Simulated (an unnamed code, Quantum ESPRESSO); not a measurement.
# Equation of state of corundum In2O3

How stiff is corundum In2O3 under hydrostatic load? Each row relaxes cell and atoms at a set pressure. The phase is followed to these pressures whether or not it stays the stable one.

Calculated with Quantum ESPRESSO 7.5, PBEsol, PseudoDojo 0.4.1 norm-conserving potentials, cutoff 1170 eV, Fermi–Dirac smearing 0.02 eV, k-mesh 6×6×6, no spin polarisation, no spin-orbit coupling.

Reference cell, relaxed at zero pressure with PBEsol (R-3c): a = 5.8005 Å, b = 5.8005 Å, c = 5.8005 Å, α = 56.80°, β = 56.80°, γ = 56.80°.

```csv
atom,x,y,z
In,0.3575,0.3575,0.3575
In,0.1425,0.1425,0.1425
In,0.6425,0.6425,0.6425
In,0.8575,0.8575,0.8575
O,0.5458,0.9542,0.2500
O,0.2500,0.5458,0.9542
O,0.9542,0.2500,0.5458
O,0.4542,0.0458,0.7500
O,0.7500,0.4542,0.0458
O,0.0458,0.7500,0.4542
```

| V (Å³/atom) | V/V0 | P (GPa) | E − E0 (meV/atom) |
| --- | --- | --- | --- |
| 13.1169 | 1.0263 | −3.977 | 4.2 |
| 12.4147 | 0.9713 | 4.985 | 5.6 |
| 12.0919 | 0.9461 | 9.987 | 20.6 |
| 11.8028 | 0.9235 | 14.994 | 43.1 |
| 11.5391 | 0.9028 | 19.991 | 71.9 |

V0 = 12.7809 Å³ an atom, where the residual pressure P0 is +0.002 GPa. **Question.** Fit the Birch–Murnaghan law and give the pressure and the energy at V = 11.0672 Å³ an atom, a row left out above.

With the Eulerian strain f = ½[(V0/V)^(2/3) − 1] and F = (P − P0)/[3f(1 + 2f)^(5/2)], the third-order law is the line F = B0 + (3/2) B0 (B′ − 4) f.

```csv
f,F (GPa)
0.03526,159.38
0.02726,160.57
0.01882,161.27
0.00978,161.73
−0.00858,161.50
```

A straight line through the 5 rows: the means are 0.01651 for f and 160.89 for F, Σ(Δx)² = 0.001147 and ΣΔxΔy = −0.05183, so the slope is −0.05183/0.001147 = −45.18 and the intercept 160.89 − (−45.18)(0.01651) = 161.64.

Hence B0 = 161.6 GPa and B′ = 4 + (−45.2)/(1.5 × 161.6) = 3.81. For the withheld volume f = 0.05037, F = 159.36 GPa and P = 30.61 GPa, an extrapolation past the fitted rows. The run itself gives 29.99 GPa, so the estimate misses by 0.62 GPa, more than the largest misfit of the fitted rows (0.08 GPa).

Integrating the same law gives E − E0 = (9/2) B0 V0 f²[1 + (B′ − 4) f] + P0(V0 − V), with 1 GPa Å³ = 6.2415 meV: 145.8 meV an atom. The run itself gives 145.2 meV, so the estimate misses by 0.6 meV, more than the largest misfit of the fitted rows (0.2 meV).

The same fit over all rows at other levels or in other programs gives B0 = 163 GPa with PBEsol (unnamed code) and 164 GPa with PBEsol (Quantum ESPRESSO, GBRV).

Measured cost of this study's runs, whether or not they are used above (PBEsol, In2O3, 10 atoms, k-mesh 6×6×6), on shared hosts:

| program | run | cutoff | hardware | runs | wall time |
| --- | --- | --- | --- | --- | --- |
| unnamed code | cell relaxation | 600 eV | 4 threads of Arm Neoverse V2 | 1 | 34 s |
| unnamed code | cell relaxation and bands | 600 eV | 4 threads of Arm Neoverse V2 | 4 | 19 to 43 s each |
| unnamed code | cell relaxation and bands | 600 eV | 4 threads of Arm Neoverse V1 | 3 | 36 to 46 s each |

[Logs are printed without paths, hosts, clocks, repeated set-up lines and the standing remarks that a program may print on its own settings, such as how far it seeks lower states.]
